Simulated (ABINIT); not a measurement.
Two runs on Diamond (Fd-3m, 2 atoms a cell).

```xyz
2
Lattice="0.0000 1.7834 1.7834 1.7834 0.0000 1.7834 1.7834 1.7834 0.0000" Properties=species:S:1:pos:R:3 pbc="T T T"
C     0.0000    0.0000    0.0000
C     0.8917    0.8917    0.8917
```

The cell and positions come from the Crystallography Open Database and are kept as given unless a step says otherwise.

The first (ABINIT, G0W0 on LDA, norm-conserving files, 6×6×6 mesh, 22 bands, screening to 108.8 eV, Godby-Needs plasmon pole) moved the gap on the mesh from 4.16 eV to 5.40 eV.

Q: What gap does the second give (ABINIT, self-consistent COHSEX on LDA, norm-conserving files, 6×6×6 mesh, 22 bands, screening to 108.8 eV, static, carried to self-consistency)?

6.27 eV, that is +0.87 eV from the first. The static self-energy lacks the factor Z, and iterating it weakens the screening, so it overshoots.

The 6×6×6 mesh is coarse for this cell, which bears on the long-range parts of exchange and screening.

In the updated screening the q = 0 part is built from Kohn-Sham bands under a rigid shift, the other q from the quasiparticle levels.

Wall times in the study that this comes from, which may hold more runs than are used here (ABINIT, LDA, C, 2 atoms, cutoff 37 Ha), all on 4 MPI ranks of Arm Neoverse N1, shared host:

| run | k-mesh | bands | screening cutoff | frequencies | runs | wall time |
| --- | --- | --- | --- | --- | --- | --- |
| SCF | 10×10×10 | – | – | – | 1 | 5.7 s |
| states at fixed density | 6×6×6 | 30 | – | – | 1 | 6.5 s |
| screening | 6×6×6 | 22 | 4 Ha | plasmon pole | 1 | 5.8 s |
| G0W0 self-energy | 6×6×6 | 22 | 4 Ha | plasmon pole | 1 | 2.4 s |
| self-consistent COHSEX self-energy, one cycle | 6×6×6 | 22 | 4 Ha | – | 4 | 51 to 52 s each |
| screening, one cycle | 6×6×6 | 22 | 4 Ha | – | 6 | 1.9 to 5.7 s each |

Each time is that of one step. Some steps read the files of earlier runs, which need not all be listed here.

[Paths, hosts, dates, memory and timing lines, banners, echoed tables and standing remarks are left out of the program output.]

[Logs are printed without paths, hosts, clocks, repeated set-up lines and the standing remarks that a program may print on its own settings, such as how far it seeks lower states.]

[Runs of the session that timed out or met a known fault of the program may be left out.]

[Hosts, paths, dates, database ids (printed as entryN), source tags and the programs' standing remarks are cut or masked in the printed files.]

[G0W0 gaps are taken among the corrected bands and points alone; a level outside them can change the order at an edge.]

[Where the unnamed code stands beside ABINIT at settings called matched, ABINIT's density can come from a denser mesh and the files from another edition; pairs whose starting gaps differed by over 0.03 eV were left out, so agreement reads better than it is.]
